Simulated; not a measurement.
# MnS: parallel and opposed starts

Does MnS prefer parallel or opposed moments?

Main program and level: unnamed code; PBEsol with U = 4 eV on Mn d; plane-wave spin-polarised DFT, collinear, default PAW files, self-consistent single point.

The database entry behind the starting cell differs from later determinations by our own check (an axis about 0.2 % short against later determinations), so it need not match the best structure at ambient conditions.

## (1) Set-up

Symmetry: Fm-3m, No. 225, cubic system. The conventional cell has a = 5.209 Å, b = 5.209 Å, c = 5.209 Å, α = 90.00°, β = 90.00°, γ = 90.00°. Mn has 6 S at 2.60 Å nearest. Nearest to S lie 6 Mn at 2.60 Å. Farther neighbours and most contacts between anions are not listed.

## (2) Order 1, typed as ferro +

The first start has every moment pointing the same way.

input.yaml reads:

```yaml
crystal:
  lattice:
    - [0.0, 2.6045, 2.6045]
    - [2.6045, 0.0, 2.6045]
    - [2.6045, 2.6045, 0.0]
  atoms:
    - { symbol: Mn, position: [0.0, 0.0, 0.0], spin: 4.5 }
    - { symbol: S, position: [0.5, 0.5, 0.5] }
magnetization:
  spin_polarized: true
kpoints:
  mp_grid: { grid: [10, 10, 10] }
hamiltonian:
  xc: pbesol
  hubbard:
    sites: [{ species: Mn, l: d, u_eff: 4.0 }]
    projectors: ortho-atomic
scf:
  occupations: { method: fermi_dirac, width: 0.1 }
checkpoint:
  write: ground.run
  compress: false
  write_wavefunctions: false
  write_every: 100000
```

Launch:

```
$ dft run input.yaml --threads 4 --pin off --max-ram 8192MiB --backend cpu --events-out ev --progress --plain --runs-dir out
```

Numbers of over 12 decimals in the logs are rounded to 6 here.

The log of the run:

```text
Engine: dft, aarch64-unknown-linux-gnu
Pseudopotentials: kind: paw
Pseudopotential: Mn, paw, valence charge 15, recommended cutoff 420 eV (normal), Mn.paw
Pseudopotential: S, paw, valence charge 6, recommended cutoff 420 eV (normal), S.paw
Functional definition: PBEsol
  exchange = pbesol_x
  correlation = pbesol_c
Crystal: 2 atoms, lattice volume = 35.335 Å³
Basis set: ecut = 420 eV, 701 PW (Γ)
Bands: 17, of which v1, the nominal top of the filled ones, is band 11 counted from 1 (10 counted from 0)
Symmetry: 48 space group operations
Space group: Fm-3m (ITA 225), of the structure as read, at distance tolerance 3.3e-5 Å
Magnetic group: BNS 225.116 (UNI 1618), of the structure as read, at distance tolerance 3.3e-5 Å
k-points: 47 of 1000
Non-local potential: Mn, projectors of the file, l = 0: 3, l = 1: 2, l = 2: 3, l = 3: 1
Non-local potential: S, projectors of the file, l = 0: 2, l = 1: 2, l = 2: 2
PAW form: soft (Blöchl's): semilocal exchange-correlation on the pseudo side does not see the compensation charge
PAW frozen core: Mn, regenerated for the run's functional, and the local potential with it (the file was generated under x = pbe(κ = 0.804, μ = 0.219515), c = pbe(β = 0.066725))
PAW frozen core: S, regenerated for the run's functional, and the local potential with it (the file was generated under x = pbe(κ = 0.804, μ = 0.219515), c = pbe(β = 0.066725))
PAW one-centre angular grid: Mn, 590 points (default); XC on 64 Gauss nodes
PAW one-centre angular grid: S, 110 points (default); XC on 64 Gauss nodes
Initial density: superposition of atomic densities (chi_scale 0.1, normalization cell, long waves kept (reshape's long-wave potential 0.00 eV rms))
Starting moments: Σ|m| = 4.5 μB on 1 of 2 sites
Initial wavefunctions: pseudopotential atomic-orbital guess
Functional: x = pbesol(κ = 0.804, μ = 0.123457), c = pbesol(β = 0.046)
SCF iter   1: F=—  HF=-4753.557771 eV  |F-HF|=—  |Δ(HF+E_count)|=         —  Δρ=5.91e-2 (↑5.91e-2 ↓2.69e-2)  dr2=1.65e0  dr2_m=2.06e-1  M=4.960 μB ∫|m|=4.960 μB  β_m=1.00  ethr=3.10e-3  ⟨swp⟩=4.3  Hψ=7423  notcnv=0
preconditioner: auto → Kerker (q_TF=auto, 2.502 Å⁻¹)  [metal: Δε(μ)=0.161 eV  Ē_g=10.615 eV  σ=0.100 eV  W_gap=0.38  n_scr=14 (ndim 8)  ℏωp=22.5 eV  f_vac=0.000  D(μ)=0.29/eV (n_scr^D=0)]
spin=Collinear: Kerker preconditioning applied to the charge; magnetization (m = ρ↑ − ρ↓) channel mixes plain (no charge-response kernel on spin).
SCF iter   2: F=—  HF=-4753.469757 eV  |F-HF|=—  |Δ(HF+E_count)|=   8.80e-2  Δρ=2.31e-2 (↑2.31e-2 ↓1.26e-2)  dr2=3.59e-1  dr2_m=1.63e-2  M=4.996 μB ∫|m|=4.996 μB  β_m=1.00  ethr=3.10e-3  ⟨swp⟩=2.0  Hψ=3268  notcnv=0  defer=8
preconditioner: auto → none  [insulator: Δε(μ)=0.452 eV  Ē_g=10.760 eV  σ=0.100 eV  W_gap=0.75  n_scr=14 (ndim 8)  ℏωp=22.5 eV  f_vac=0.000  D(μ)=0.04/eV (n_scr^D=0)  ε∞_Penn≈5.4]
SCF iter   3: F=—  HF=-4753.499934 eV  |F-HF|=—  |Δ(HF+E_count)|=   3.02e-2  Δρ=6.83e-3 (↑6.83e-3 ↓5.20e-3)  dr2=3.33e-2  dr2_m=1.92e-3  M=4.999 μB ∫|m|=4.999 μB  β_m=1.00  ethr=1.71e-3  ⟨swp⟩=2.2  Hψ=2569  notcnv=0  defer=8
SCF iter   4: F=—  HF=-4753.559147 eV  |F-HF|=—  |Δ(HF+E_count)|=   5.92e-2  Δρ=3.69e-3 (↑3.69e-3 ↓2.01e-3)  dr2=3.66e-3  dr2_m=5.43e-4  M=4.999 μB ∫|m|=4.999 μB  β_m=1.00  ethr=1.58e-4  ⟨swp⟩=2.3  Hψ=2974  notcnv=0  defer=8
SCF iter   5: F=—  HF=-4753.591339 eV  |F-HF|=—  |Δ(HF+E_count)|=   3.22e-2  Δρ=7.32e-4 (↑4.31e-4 ↓7.32e-4)  dr2=1.16e-4  dr2_m=8.26e-5  M=4.999 μB ∫|m|=4.999 μB  β_m=0.30  ethr=1.74e-5  ⟨swp⟩=2.0  Hψ=3103  notcnv=0  defer=8
Mixer restart at iter 5: flushing history
spin-set hold released at iteration 5 (site moments contracting): the magnetisation degrees of freedom join the quasi-Newton model from the next iteration; the mixer history was flushed
SCF iter   6: F=—  HF=-4753.603959 eV  |F-HF|=—  |Δ(HF+E_count)|=   1.26e-2  Δρ=5.28e-4 (↑3.07e-4 ↓5.28e-4)  dr2=6.30e-5  dr2_m=4.04e-5  M=4.999 μB ∫|m|=4.999 μB  β_m=0.65  ethr=5.53e-7  ⟨swp⟩=2.1  Hψ=1799  notcnv=0  defer=8
SCF iter   7: F=—  HF=-4753.616226 eV  |F-HF|=—  |Δ(HF+E_count)|=   1.23e-2  Δρ=7.10e-5 (↑7.10e-5 ↓5.81e-5)  dr2=1.22e-6  dr2_m=1.10e-6  M=4.999 μB ∫|m|=4.999 μB  β_m=0.66  ethr=3.00e-7  ⟨swp⟩=2.0  Hψ=2601  notcnv=0  defer=7
SCF iter   8: F=—  HF=-4753.616226 eV  |F-HF|=—  |Δ(HF+E_count)|=   8.38e-7  Δρ=6.25e-5 (↑6.25e-5 ↓3.51e-5)  dr2=1.51e-6  dr2_m=3.35e-7  M=5.000 μB ∫|m|=5.000 μB  β_m=0.58  ethr=5.81e-9  ⟨swp⟩=2.0  Hψ=2572  notcnv=0  defer=7
iter 9 did not close the SCF: its close was put off for a magnetic moment that had not settled (scf_convergence_deferred on its scf_iter line)
SCF iter   9: F=-4753.616226 eV  HF=-4753.616226 eV  |F-HF|=5.82e-8  |Δ(HF+E_count)|=   3.38e-7  Δρ=1.98e-5 (↑1.98e-5 ↓1.48e-5)  dr2=2.98e-8  dr2_m=9.43e-8  M=4.999 μB ∫|m|=4.999 μB  β_m=0.67  ethr=4.76e-10  ⟨swp⟩=1.4  Hψ=4508  notcnv=0
SCF iter  10: F=-4753.616226 eV  HF=-4753.616226 eV  |F-HF|=3.92e-9  |Δ(HF+E_count)|=   1.02e-7  Δρ=7.49e-6 (↑3.06e-6 ↓7.49e-6)  dr2=1.79e-8  dr2_m=8.18e-9  M=4.999 μB ∫|m|=4.999 μB  ethr=1.42e-10  ⟨swp⟩=1.0  Hψ=4437  notcnv=0
SCF 1 converged in 10 iterations: F = -4753.616226 eV  dr2 = 1.79e-8
  greatest PAW one-centre occupation: 1.003 electrons in one spin orbital (limit 2), on the Mn atom at site 0 (counted from 0), in its partial waves of l = 1
SCF converged after 10 iterations
Magnetization: 4.9995 μB (12.9997 up, 8.0003 down)
Absolute magnetization: 4.9995 μB (∫|ρ↑−ρ↓|, with the PAW one-centre terms)
Spin contamination: 0.0112 ħ² per cell (⟨S²⟩ above its minimum at these occupations)
Per-site moments (μB) at R_I (Å): [(4.492649, 1.074356), (0.112003, 1.074356)]
Free energy (F): -4753.616226 eV
Harris-Foulkes:  -4753.616226 eV  (|F-HF|=3.92e-9)
Internal energy: -4753.615737 eV  (E = F + TS)
E sigma→0 (E₀):  -4753.615982 eV
Entropy (-TS):   -0.000489 eV (-0.245 meV/atom)
Fermi energy:    10.581979 eV
--- Per-component energies (eV) ---
  E_band       = -310.719540
  E_kinetic    = 404.797535
  E_local      = -2451.321949  (includes V_loc(G=0)·N_el)
  E_nonlocal   = 283.208145
  E_hartree    = 1001.534651
  E_xc         = -206.123712
  E_vxc        = -228.634264  (∫ρ·V_xc dr)
  E_hubbard    = 0.590865  (on-site DFT+U / exact-exchange correction)
  E_vhub       = -9.368409  (the Hubbard potential's part of the band-sum identity)
  E_paw        = -1861.418688  (= ΣΔE_a)
  E_vpaw       = -312.471144  (= ΣTr[D̂ρ^β])
  E_aug_tail   = -0.000008  (compensation charges beyond the density's cutoff)
  E_ewald      = -1925.114175
  E_core_change = 0.231600  (= ΣΔE_core)
  E_smearing   = -0.000489  (= −TS)
  E_closure    = 0.000000  (closes the sum)
  Σ components = -4753.616226   (vs F -4753.616226, Δ=0.00e0)
Occupation matrices written to <dir>
```

It took 1.5 s on 4 threads of Arm Neoverse V1, shared host; peak memory 0.33 GiB; 4.8 s of CPU time.

The column dr2 measures how far the density is from self-consistency, as an energy; F and HF (Harris–Foulkes) agree once it is small.

Site moment by atom:

| atom | site moment (μB) |
| --- | --- |
| Mn1 | 4.49 |
| S2 | 0.11 |

The run ends ferromagnetic, with moments up to 4.49 μB.

## (3) Order 2, typed as antiferro q=(0,1/2,1/2) +−

Wavevectors q are in fractions of the reciprocal vectors of the first cell as typed.

Opposed moments come next; the k mesh has the same density, so that energies compare.

To compare like with like, the orbital state of the lowest run so far is carried over.

This order needs a doubled cell of 4 atoms.

input.yaml reads:

```yaml
crystal:
  lattice:
    - [0.0, 2.6045, 2.6045]
    - [5.209, 0.0, 5.209]
    - [5.209, 2.6045, 2.6045]
  atoms:
    - { symbol: Mn, position: [0.0, 0.0, 0.0], spin: 4.5 }
    - { symbol: Mn, position: [0.0, 0.5, 0.0], spin: -4.5 }
    - { symbol: S, position: [0.5, 0.0, 0.5] }
    - { symbol: S, position: [0.5, 0.5, 0.5] }
magnetization:
  spin_polarized: true
kpoints:
  mp_grid: { grid: [10, 5, 10] }
hamiltonian:
  xc: pbesol
  hubbard:
    occupation_matrices:
      a0_more:
        matrix:
          - [0.9917, 0.0, 0.0, 0.0, 0.0]
          - [0.0, 0.9977, 0.0, 0.0, 0.0]
          - [0.0, 0.0, 0.9977, 0.0, 0.0]
          - [0.0, 0.0, 0.0, 0.9917, 0.0]
          - [0.0, 0.0, 0.0, 0.0, 0.9977]
      a0_less:
        matrix:
          - [0.1104, 0.0, 0.0, 0.0, 0.0]
          - [0.0, 0.0259, 0.0, 0.0, 0.0]
          - [0.0, 0.0, 0.0259, 0.0, 0.0]
          - [0.0, 0.0, 0.0, 0.1104, 0.0]
          - [0.0, 0.0, 0.0, 0.0, 0.0259]
    sites:
      - { site: 0, l: d, u_eff: 4.0, starting_ns: [{ spin: up, occupation_matrix: a0_more }, { spin: down, occupation_matrix: a0_less }] }
      - { site: 1, l: d, u_eff: 4.0, starting_ns: [{ spin: up, occupation_matrix: a0_less }, { spin: down, occupation_matrix: a0_more }] }
    projectors: ortho-atomic
scf:
  occupations: { method: fermi_dirac, width: 0.1 }
  lower_state_search: "off"
checkpoint:
  write: ground.run
  compress: false
  write_wavefunctions: false
  write_every: 100000
```

The log of the run:

```text
[...]
Crystal: 4 atoms, lattice volume = 70.670 Å³
Basis set: ecut = 420 eV, 1393 PW (Γ)
Bands: 31, of which v1, the nominal top of the filled ones, is band 21 counted from 1 (20 counted from 0)
Symmetry: 16 space group operations
[...]
k-points: 63 of 500
[...]
Starting moments: Σ|m| = 9 μB on 2 of 4 sites
Starting magnetic order: antiferromagnet; a translation exchanges its spin sublattices: spin-degenerate at every k-point
[...]
SCF iter   1: F=—  HF=-9507.301250 eV  |F-HF|=—  |Δ(HF+E_count)|=         —  Δρ=4.61e-2 (↑4.61e-2 ↓4.61e-2)  dr2=3.59e0  dr2_m=3.56e-1  M=0.000 μB ∫|m|=9.448 μB  β_m=1.00  ethr=3.10e-3  ⟨swp⟩=4.2  Hψ=7261  notcnv=0
[...]
spin=Collinear: Resta preconditioning applied to the charge; magnetization (m = ρ↑ − ρ↓) channel mixes plain (no charge-response kernel on spin).
SCF iter   2: F=—  HF=-9506.976760 eV  |F-HF|=—  |Δ(HF+E_count)|=   3.24e-1  Δρ=1.69e-2 (↑1.69e-2 ↓1.69e-2)  dr2=5.38e-1  dr2_m=3.98e-2  M=0.000 μB ∫|m|=9.612 μB  β_m=1.00  ethr=3.10e-3  ⟨swp⟩=2.3  Hψ=3806  notcnv=0  defer=53
[...]
SCF iter  11: F=-9507.267350 eV  HF=-9507.267350 eV  |F-HF|=3.92e-9  |Δ(HF+E_count)|=   7.07e-8  Δρ=2.82e-6 (↑2.82e-6 ↓2.82e-6)  dr2=1.53e-8  dr2_m=3.84e-10  M=0.000 μB ∫|m|=9.702 μB  ethr=2.38e-10  ⟨swp⟩=2.4  Hψ=3527  notcnv=0
SCF 1 converged in 11 iterations: F = -9507.267350 eV  dr2 = 1.53e-8
[...]
SCF converged after 11 iterations
Magnetization: 0.0000 μB (21.0000 up, 21.0000 down)
Absolute magnetization: 9.7019 μB (∫|ρ↑−ρ↓|, with the PAW one-centre terms)
[...]
Per-site moments (μB) at R_I (Å): [(4.469279, 1.074356), (-4.469279, 1.074356), (-0.035942, 1.074356), (0.035942, 1.074356)]
Free energy (F): -9507.267350 eV
[...]
Internal energy: -9507.266927 eV  (E = F + TS)
E sigma→0 (E₀):  -9507.267138 eV
Entropy (-TS):   -0.000423 eV (-0.106 meV/atom)
Fermi energy:    10.591153 eV
[...]
--- Specified on-site occupations, and those of the state reported ---
  electrons in the specified blocks: 10.5500 specified, 10.5623 found
  site 0 (l=d) ↓: largest change of an orbital's occupation 0.0036; electrons 0.2985 specified, 0.3080 found; spectral distance 0.0050
  site 1 (l=d) ↑: largest change of an orbital's occupation 0.0036; electrons 0.2985 specified, 0.3080 found; spectral distance 0.0050
[...]
Occupation matrices written to <dir>
```

Elapsed: 3 s, on 4 threads; peak memory 0.54 GiB.

Site moment by atom:

| atom | site moment (μB) |
| --- | --- |
| Mn1 | 4.47 |
| Mn2 | -4.47 |
| S3 | -0.04 |
| S4 | 0.04 |

The run ends antiferromagnetic, with moments up to 4.47 μB, 8.72 meV an atom below the first run in free energy.

## (4) Run 3 (antiferro q=(0,0,1/2) +−)

A self-consistent run from these starting moments shows which magnetic state they lead to.

To compare like with like, the orbital state of the lowest run so far is carried over.

This order needs a doubled cell of 4 atoms.

This run holds the same structure in another cell (b 7.367 → 3.683 Å, c 6.380 → 7.367 Å, α 30.0 → 60.0°, β 54.7 → 60.0°).

input.yaml reads:

```yaml
crystal:
  lattice:
    - [0.0, 2.6045, 2.6045]
    - [2.6045, 0.0, 2.6045]
    - [5.209, 5.209, 0.0]
  atoms:
    - { symbol: Mn, position: [0.0, 0.0, 0.0], spin: 4.5 }
    - { symbol: Mn, position: [0.0, 0.0, 0.5], spin: -4.5 }
    - { symbol: S, position: [0.5, 0.5, 0.25] }
    - { symbol: S, position: [0.5, 0.5, 0.75] }
magnetization:
  spin_polarized: true
kpoints:
  mp_grid: { grid: [10, 10, 5] }
hamiltonian:
  xc: pbesol
  hubbard:
    occupation_matrices:
      a0_more:
        matrix:
          - [0.9913, 0.0, 0.0, 0.0001, 0.0]
          - [0.0, 0.9966, 0.0, 0.0, 0.0]
          - [0.0, 0.0, 0.9976, 0.0, 0.0]
          - [0.0001, 0.0, 0.0, 0.9912, 0.0]
          - [0.0, 0.0, 0.0, 0.0, 0.9966]
      a0_less:
        matrix:
          - [0.1132, 0.0, 0.0, 0.0014, 0.0]
          - [0.0, 0.0283, 0.0, 0.0, 0.0]
          - [0.0, 0.0, 0.0266, 0.0, 0.0]
          - [0.0014, 0.0, 0.0, 0.1116, 0.0]
          - [0.0, 0.0, 0.0, 0.0, 0.0283]
    sites:
      - { site: 0, l: d, u_eff: 4.0, starting_ns: [{ spin: up, occupation_matrix: a0_more }, { spin: down, occupation_matrix: a0_less }] }
      - { site: 1, l: d, u_eff: 4.0, starting_ns: [{ spin: up, occupation_matrix: a0_less }, { spin: down, occupation_matrix: a0_more }] }
    projectors: ortho-atomic
scf:
  occupations: { method: fermi_dirac, width: 0.1 }
  lower_state_search: "off"
checkpoint:
  write: ground.run
  compress: false
  write_wavefunctions: false
  write_every: 100000
```

The log of the run:

```text
[...]
Free energy (F): -9507.339851 eV
[...]
Internal energy: -9507.339849 eV  (E = F + TS)
E sigma→0 (E₀):  -9507.339850 eV
Entropy (-TS):   -0.000002 eV (-0.000 meV/atom)
Fermi energy:    10.527512 eV
[...]
--- Specified on-site occupations, and those of the state reported ---
  electrons in the specified blocks: 10.5626 specified, 10.6229 found
[...]
Occupation matrices written to <dir>
[key lines of the parts left out:]
SCF converged after 11 iterations
Magnetization: 0.0000 μB (21.0000 up, 21.0000 down)
```

Run time: 11 s. Hardware: 4 threads; peak memory 1 GiB.

Site moment by atom:

| atom | site moment (μB) |
| --- | --- |
| Mn1 | 4.41 |
| Mn2 | -4.41 |
| S3 | 0.00 |
| S4 | 0.00 |

The run ends antiferromagnetic, with moments up to 4.41 μB, 26.8 meV an atom below the first run in free energy.

(Continued in part 2 of 2.)

[Logs and program files are shortened in this print: banners, set-up blocks, solver, clock and traceback lines can be left out without a mark of their own.]

[Logs are printed without paths, hosts, clocks, repeated set-up lines and the standing remarks that a program may print on its own settings, such as how far it seeks lower states.]

[Hosts, paths, dates, database ids (printed as entryN), source tags and the programs' standing remarks are cut or masked in the printed files.]

[Where a cell is said to come from a database of computed structures, the database is the Materials Project.]
